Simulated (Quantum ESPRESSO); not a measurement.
# Magnetic state of VAu4 from several starts, part 2 of 3

Wanted: the moments of VAu4 and the energy of each order that was tried.

Quantum ESPRESSO 7.5; PBE; plane waves with GBRV 1.5 PBE potentials, no spin-orbit coupling.

So far, absolute magnetization (μB): step 2 (start 1: ferro +) 2.24.

**3. Start 2: antiferro q=(0,0,1/2) +−**

The cell is doubled to 10 atoms to hold this order. The wavevector q is in fractions of the reciprocal vectors of the crystal's primitive cell, as the cells of these inputs are built from it; moments change sign between cells as cos(2π q·R).

The input, pw.in:

```
&CONTROL
  calculation = 'scf'
  prefix = 'pwscf'
  outdir = './tmp'
  pseudo_dir = './pseudo'
  disk_io = 'nowf'
/
&SYSTEM
  ibrav = 0
  celldm(1) = 8
  nat = 10
  ntyp = 3
  ecutwfc = 40
  ecutrho = 280
  nbnd = 72
  occupations = 'smearing'
  smearing = 'fd'
  degauss = 0.00367493
  nspin = 2
  starting_magnetization(1) = 0.1154
  starting_magnetization(2) = -0.1154
  starting_magnetization(3) = 0
/
&ELECTRONS
  conv_thr = 2d-08
  electron_maxstep = 150
  mixing_beta = 0.3
/
ATOMIC_SPECIES
V1     50.9415 v_pbe_v1.4.uspp.F.UPF
V2     50.9415 v_pbe_v1.4.uspp.F.UPF
Au    196.9666 au_pbe_v1.uspp.F.UPF
CELL_PARAMETERS alat
  -0.7666442138452    0.7666442138452    0.4759813864059
   0.7666442138452   -0.7666442138452    0.4759813864059
   1.5332884276903    1.5332884276903   -0.9519627728117
ATOMIC_POSITIONS crystal
V1      0.0000000000    0.0000000000    0.0000000000
V2      0.0000000000    0.0000000000    0.5000000000
Au      0.6034164200    0.2047435500    0.4040799850
Au      0.6034164200    0.2047435500    0.9040799850
Au      0.3965835800    0.7952564500    0.0959200150
Au      0.3965835800    0.7952564500    0.5959200150
Au      0.2047435500    0.3965835800    0.3006635650
Au      0.2047435500    0.3965835800    0.8006635650
Au      0.7952564500    0.6034164200    0.1993364350
Au      0.7952564500    0.6034164200    0.6993364350
K_POINTS automatic
10 10 5 0 0 0
```

Command:

```
$ OMP_NUM_THREADS=1 mpirun -n 4 pw.x -nk 4 -in pw.in > pw.out
```

Log:

```text
[banner, memory and clock lines left out]
Program PWSCF v.7.5 starts

     Message from routine setup:
     using ibrav=0 with symmetry is DISCOURAGED, use correct ibrav instead

     bravais-lattice index     =            0
     lattice parameter (alat)  =       8.0000  a.u.
     unit-cell volume          =    1145.8760 (a.u.)^3
     number of atoms/cell      =           10
     number of atomic types    =            3
     number of electrons       =       114.00
     number of Kohn-Sham states=           72
     kinetic-energy cutoff     =      40.0000  Ry
     charge density cutoff     =     280.0000  Ry
     scf convergence threshold =      2.0E-08
     mixing beta               =       0.3000
     number of iterations used =            8  plain     mixing
     Exchange-correlation= SLA  PW   PBE  PBE
                           (   1   4   3   4   0   0   0)

     celldm(1)=   8.000000  celldm(2)=   0.000000  celldm(3)=   0.000000
     celldm(4)=   0.000000  celldm(5)=   0.000000  celldm(6)=   0.000000

     crystal axes: (cart. coord. in units of alat)
               a(1) = (  -0.766644   0.766644   0.475981 )
               a(2) = (   0.766644  -0.766644   0.475981 )
               a(3) = (   1.533288   1.533288  -0.951963 )

     reciprocal axes: (cart. coord. in units 2 pi/alat)
               b(1) = ( -0.000000  0.652193  1.050461 )
               b(2) = (  0.652193 -0.000000  1.050461 )
               b(3) = (  0.326097  0.326097  0.000000 )

     PseudoPot. # 1 for V  read from file:
     v_pbe_v1.4.uspp.F.UPF
     Pseudo is Ultrasoft + core correction, Zval = 13.0

     PseudoPot. # 2 for V  read from file:
     v_pbe_v1.4.uspp.F.UPF
     Pseudo is Ultrasoft + core correction, Zval = 13.0

     PseudoPot. # 3 for Au read from file:
     au_pbe_v1.uspp.F.UPF
     Pseudo is Ultrasoft + core correction, Zval = 11.0

     atomic species   valence    mass     pseudopotential
     V1               13.00    50.94150     V ( 1.00)
     V2               13.00    50.94150     V ( 1.00)
     Au               11.00   196.96660     Au( 1.00)

     Starting magnetic structure
     atomic species   magnetization
     V1              0.115
     V2             -0.115
     Au              0.000

      4 Sym. Ops., with inversion, found

   Cartesian axes

     site n.     atom                  positions (alat units)
         1        V1     tau(   1) = (   0.0000000   0.0000000   0.0000000  )
         2        V2     tau(   2) = (   0.7666442   0.7666442  -0.4759814  )
         3        Au     tau(   3) = (   0.3139309   0.9252114   0.0000000  )
         4        Au     tau(   4) = (   1.0805751   1.6918556  -0.4759814  )
         5        Au     tau(   5) = (   0.4527133  -0.1585672   0.4759814  )
         6        Au     tau(   6) = (   1.2193575   0.6080770   0.0000000  )
         7        Au     tau(   7) = (   0.6080770   0.3139309   0.0000000  )
         8        Au     tau(   8) = (   1.3747212   1.0805751  -0.4759814  )
         9        Au     tau(   9) = (   0.1585672   0.4527133   0.4759814  )
        10        Au     tau(  10) = (   0.9252114   1.2193575   0.0000000  )

     number of k points=   141  Fermi-Dirac smearing, width (Ry)=  0.0037

     Number of k-points >= 100: set verbosity='high' to print them.

     Dense  grid:    90703 G-vectors     FFT dimensions: (  54,  54, 108)

     Smooth grid:    39161 G-vectors     FFT dimensions: (  40,  40,  80)

     Generating pointlists ...
     new r_m :   0.2788 (alat units)  2.2300 (a.u.) for type    1
     new r_m :   0.2788 (alat units)  2.2300 (a.u.) for type    2
     new r_m :   0.2761 (alat units)  2.2085 (a.u.) for type    3

     Initial potential from superposition of free atoms

     starting charge     113.9966, renormalised to     114.0000

     negative rho (up, down):  8.085E-04 8.085E-04
     Starting wfcs are   92 randomized atomic wfcs

     Self-consistent Calculation

     iteration #  1     ecut=    40.00 Ry     beta= 0.30
     Davidson diagonalization with overlap
     ethr =  1.00E-02,  avg # of iterations =  2.6

     negative rho (up, down):  6.080E-04 6.080E-04

     total energy              =   -1207.94879200 Ry
     estimated scf accuracy    <       5.59536236 Ry

     total magnetization       =     0.00 Bohr mag/cell
     absolute magnetization    =     5.00 Bohr mag/cell

     iteration #  2     ecut=    40.00 Ry     beta= 0.30
     Davidson diagonalization with overlap
     ethr =  4.91E-03,  avg # of iterations =  2.1

     negative rho (up, down):  7.595E-04 7.595E-04

     total energy              =   -1209.59013467 Ry
     estimated scf accuracy    <      10.88659337 Ry

     total magnetization       =     0.00 Bohr mag/cell
     absolute magnetization    =     0.34 Bohr mag/cell

     [... further iterations left out ...]

     iteration # 19     ecut=    40.00 Ry     beta= 0.30
     Davidson diagonalization with overlap
     ethr =  1.15E-10,  avg # of iterations =  2.1

     negative rho (up, down):  1.860E-03 1.860E-03

     total energy              =   -1210.07012556 Ry
     estimated scf accuracy    <       0.00000005 Ry

     total magnetization       =     0.00 Bohr mag/cell
     absolute magnetization    =     5.11 Bohr mag/cell

     iteration # 20     ecut=    40.00 Ry     beta= 0.30
     Davidson diagonalization with overlap
     ethr =  4.08E-11,  avg # of iterations =  2.0

     negative rho (up, down):  1.861E-03 1.861E-03

     Magnetic moment per site  (integrated on atomic sphere of radius R)
     atom   1 (R=0.279)  charge= 11.5053  magn=  2.1222
     atom   2 (R=0.279)  charge= 11.5053  magn= -2.1222
     atom   3 (R=0.276)  charge=  9.2546  magn= -0.0207
     atom   4 (R=0.276)  charge=  9.2546  magn=  0.0207
     atom   5 (R=0.276)  charge=  9.2546  magn=  0.0207
     atom   6 (R=0.276)  charge=  9.2546  magn= -0.0207
     atom   7 (R=0.276)  charge=  9.2551  magn= -0.0006
     atom   8 (R=0.276)  charge=  9.2551  magn=  0.0006
     atom   9 (R=0.276)  charge=  9.2551  magn=  0.0006
     atom  10 (R=0.276)  charge=  9.2551  magn= -0.0006

     End of self-consistent calculation

     Number of k-points >= 100: set verbosity='high' to print the bands.

     the Fermi energy is    15.4254 ev

!    total energy              =   -1210.07012559 Ry
     estimated scf accuracy    <       0.00000002 Ry
     smearing contrib. (-TS)   =      -0.00546979 Ry
     internal energy E=F+TS    =   -1210.06465580 Ry

     The total energy is F=E-TS. E is the sum of the following terms:
     one-electron contribution =     -36.37540490 Ry
     hartree contribution      =     137.51299516 Ry
     xc contribution           =    -537.28912189 Ry
     ewald contribution        =    -773.91312417 Ry

     total magnetization       =     0.00 Bohr mag/cell
     absolute magnetization    =     5.11 Bohr mag/cell

     convergence has been achieved in  20 iterations
```

It took 18 min on 4 MPI ranks of Arm Neoverse V2, shared host; peak memory 2.6 GiB.

Spin moment in the atom's sphere by atom:

| atom | spin moment in the atom's sphere (μB) |
| --- | --- |
| V1 | 2.12 |
| V2 | -2.12 |
| Au3 | -0.02 |
| Au4 | 0.02 |
| Au5 | 0.02 |
| Au6 | -0.02 |
| Au7 | 0.00 |
| Au8 | 0.00 |
| Au9 | 0.00 |
| Au10 | 0.00 |

Read from the output:

| Property | Result |
| --- | --- |
| smearing term TS | 0.07442 eV |
| magnetization | 0 μB |
| absolute magnetization | 5.108 μB |
| final state | antiferromagnetic |

Spin density in the ac plane at fractional y = 0.000, with atoms of V within 0.2 Å of it.

Values in e/Å³, 24 rows by 14 columns, each cell a mean:
```
 1.4  0.7  0.2  0.0  0.0  0.0  0.0  0.0  0.0  0.0  0.0  0.1  0.5  1.5
 0.3  0.2  0.1  0.0  0.0  0.0  0.0  0.0  0.0  0.0  0.0  0.1  0.2  0.4
 0.1  0.0  0.0  0.0  0.0  0.0  0.0  0.0  0.0  0.0  0.0  0.0  0.1  0.1
 0.0  0.0  0.0  0.0  0.0  0.0  0.0  0.0  0.0  0.0  0.0  0.0  0.0  0.0
 0.0  0.0  0.0  0.0  0.0  0.0  0.0  0.0  0.0  0.0  0.0  0.0  0.0  0.0
 0.0  0.0  0.0  0.0  0.0  0.0  0.0  0.0  0.0  0.0  0.0  0.0  0.0  0.0
 0.0  0.0  0.0  0.0  0.0  0.0  0.0  0.0  0.0  0.0  0.0  0.0  0.0  0.0
 0.0  0.0  0.0  0.0  0.0  0.0  0.0  0.0  0.0  0.0  0.0  0.0  0.0  0.0
 0.0  0.0  0.0  0.0  0.0  0.0  0.0  0.0  0.0  0.0  0.0  0.0  0.0  0.0
-0.1 -0.1 -0.1  0.0  0.0  0.0  0.0  0.0  0.0  0.0  0.0  0.0 -0.1 -0.1
-0.8 -0.6 -0.2 -0.1  0.0  0.0  0.0  0.0  0.0  0.0  0.0 -0.1 -0.2 -0.5
-1.8 -1.0 -0.2 -0.1  0.0  0.0  0.0  0.0  0.0  0.0  0.0 -0.1 -0.4 -1.5
-1.4 -0.7 -0.2  0.0  0.0  0.0  0.0  0.0  0.0  0.0  0.0 -0.1 -0.5 -1.5
-0.3 -0.2 -0.1  0.0  0.0  0.0  0.0  0.0  0.0  0.0  0.0 -0.1 -0.2 -0.4
-0.1  0.0  0.0  0.0  0.0  0.0  0.0  0.0  0.0  0.0  0.0  0.0 -0.1 -0.1
 0.0  0.0  0.0  0.0  0.0  0.0  0.0  0.0  0.0  0.0  0.0  0.0  0.0  0.0
 0.0  0.0  0.0  0.0  0.0  0.0  0.0  0.0  0.0  0.0  0.0  0.0  0.0  0.0
 0.0  0.0  0.0  0.0  0.0  0.0  0.0  0.0  0.0  0.0  0.0  0.0  0.0  0.0
 0.0  0.0  0.0  0.0  0.0  0.0  0.0  0.0  0.0  0.0  0.0  0.0  0.0  0.0
 0.0  0.0  0.0  0.0  0.0  0.0  0.0  0.0  0.0  0.0  0.0  0.0  0.0  0.0
 0.0  0.0  0.0  0.0  0.0  0.0  0.0  0.0  0.0  0.0  0.0  0.0  0.0  0.0
 0.1  0.1  0.1  0.0  0.0  0.0  0.0  0.0  0.0  0.0  0.0  0.0  0.1  0.1
 0.8  0.6  0.2  0.1  0.0  0.0  0.0  0.0  0.0  0.0  0.0  0.1  0.2  0.5
 1.8  1.0  0.2  0.1  0.0  0.0  0.0  0.0  0.0  0.0  0.0  0.1  0.4  1.5
```
Columns run along a (5.0 Å), rows up along c (10.0 Å). Atoms in or near the plane, at fractional coordinates: V at (0.00, 0.00), V at (0.00, 0.50).

Valence density in the ac plane at fractional y = 0.000, with atoms of V within 0.2 Å of it. It is the smooth field of the valence electrons, not physical close to the nuclei.

Ten steps, logarithmic in the rise over the least value, from '0' (0.12 × 1e0 e/Å³) to '9' (9.53 × 1e0 e/Å³), each cell a mean:
```
98411233211379
64112454321146
11123565421011
11123555310000
11112343200011
22111121100012
21100122221112
11000234542111
10001356643111
33101355542112
97411234321147
99511122211279
98411233211379
64112454321146
11123565421011
11123555310000
11112343200011
22111121100012
21100122221112
11000234542111
10001356643111
33101355542112
97411234321147
99511122211279
```
Columns run along a (5.0 Å), rows up along c (10.0 Å). Atoms in or near the plane, at fractional coordinates: V at (0.00, 0.00), V at (0.00, 0.50).

**4. Start 3: antiferro q=(0,1/2,0) +−**

This order needs a doubled cell of 10 atoms.

The input, pw.in:

```
&CONTROL
  calculation = 'scf'
  prefix = 'pwscf'
  outdir = './tmp'
  pseudo_dir = './pseudo'
  disk_io = 'nowf'
/
&SYSTEM
  ibrav = 0
  celldm(1) = 8
  nat = 10
  ntyp = 3
  ecutwfc = 40
  ecutrho = 280
  nbnd = 72
  occupations = 'smearing'
  smearing = 'fd'
  degauss = 0.00367493
  nspin = 2
  starting_magnetization(1) = 0.1154
  starting_magnetization(2) = -0.1154
  starting_magnetization(3) = 0
/
&ELECTRONS
  conv_thr = 2d-08
  electron_maxstep = 150
  mixing_beta = 0.3
/
ATOMIC_SPECIES
V1     50.9415 v_pbe_v1.4.uspp.F.UPF
V2     50.9415 v_pbe_v1.4.uspp.F.UPF
Au    196.9666 au_pbe_v1.uspp.F.UPF
CELL_PARAMETERS alat
  -0.7666442138452    0.7666442138452    0.4759813864059
   1.5332884276903   -1.5332884276903    0.9519627728117
   0.7666442138452    0.7666442138452   -0.4759813864059
ATOMIC_POSITIONS crystal
V1      0.0000000000    0.0000000000    0.0000000000
V2      0.0000000000    0.5000000000    0.0000000000
Au      0.6034164200    0.1023717750    0.8081599700
Au      0.6034164200    0.6023717750    0.8081599700
Au      0.3965835800    0.3976282250    0.1918400300
Au      0.3965835800    0.8976282250    0.1918400300
Au      0.2047435500    0.1982917900    0.6013271300
Au      0.2047435500    0.6982917900    0.6013271300
Au      0.7952564500    0.3017082100    0.3986728700
Au      0.7952564500    0.8017082100    0.3986728700
K_POINTS automatic
10 5 10 0 0 0
```

Log:

```text
     [... lines left out ...]
Program PWSCF v.7.5 starts
     [... lines left out ...]
     number of atoms/cell      =           10
     [... lines left out ...]
     number of electrons       =       114.00
     number of Kohn-Sham states=           72
     kinetic-energy cutoff     =      40.0000  Ry
     charge density cutoff     =     280.0000  Ry
     scf convergence threshold =      2.0E-08
     [... lines left out ...]
      2 Sym. Ops., with inversion, found
     [... lines left out ...]
     number of k points=   252  Fermi-Dirac smearing, width (Ry)=  0.0037
     [... lines left out ...]
     iteration # 21     ecut=    40.00 Ry     beta= 0.30
     [... lines left out ...]
     Magnetic moment per site  (integrated on atomic sphere of radius R)
     atom   1 (R=0.279)  charge= 11.5042  magn=  2.1324
     atom   2 (R=0.279)  charge= 11.5042  magn= -2.1323
     atom   3 (R=0.276)  charge=  9.2552  magn=  0.0101
     atom   4 (R=0.276)  charge=  9.2552  magn= -0.0101
     atom   5 (R=0.276)  charge=  9.2552  magn= -0.0101
     atom   6 (R=0.276)  charge=  9.2552  magn=  0.0101
     atom   7 (R=0.276)  charge=  9.2556  magn= -0.0071
     atom   8 (R=0.276)  charge=  9.2556  magn=  0.0071
     atom   9 (R=0.276)  charge=  9.2556  magn=  0.0071
     atom  10 (R=0.276)  charge=  9.2556  magn= -0.0071
     [... lines left out ...]
     the Fermi energy is    15.4417 ev
!    total energy              =   -1210.06697764 Ry
     estimated scf accuracy    <       0.00000001 Ry
     smearing contrib. (-TS)   =      -0.00610147 Ry
     [... lines left out ...]
     total magnetization       =     0.00 Bohr mag/cell
     absolute magnetization    =     5.14 Bohr mag/cell
     convergence has been achieved in  21 iterations
```

Wall time 33 min (4 MPI ranks); peak memory 3.8 GiB.

Spin moment in the atom's sphere by atom:

| atom | spin moment in the atom's sphere (μB) |
| --- | --- |
| V1 | 2.13 |
| V2 | -2.13 |
| Au3 | 0.01 |
| Au4 | -0.01 |
| Au5 | -0.01 |
| Au6 | 0.01 |
| Au7 | -0.01 |
| Au8 | 0.01 |
| Au9 | 0.01 |
| Au10 | -0.01 |

This step gave:

- smearing term TS: 0.08301 eV
- magnetization: 0 μB
- absolute magnetization: 5.139 μB
- final state: antiferromagnetic

[end of part 2 of 3]

[Logs and program files are shortened in this print: banners, set-up blocks, solver, clock and traceback lines can be left out without a mark of their own.]

[Logs are printed without paths, hosts, clocks, repeated set-up lines and the standing remarks that a program may print on its own settings, such as how far it seeks lower states.]

[Hosts, paths, dates, database ids (printed as entryN), source tags and the programs' standing remarks are cut or masked in the printed files.]

[Where a cell is said to come from a database of computed structures, the database is the Materials Project.]
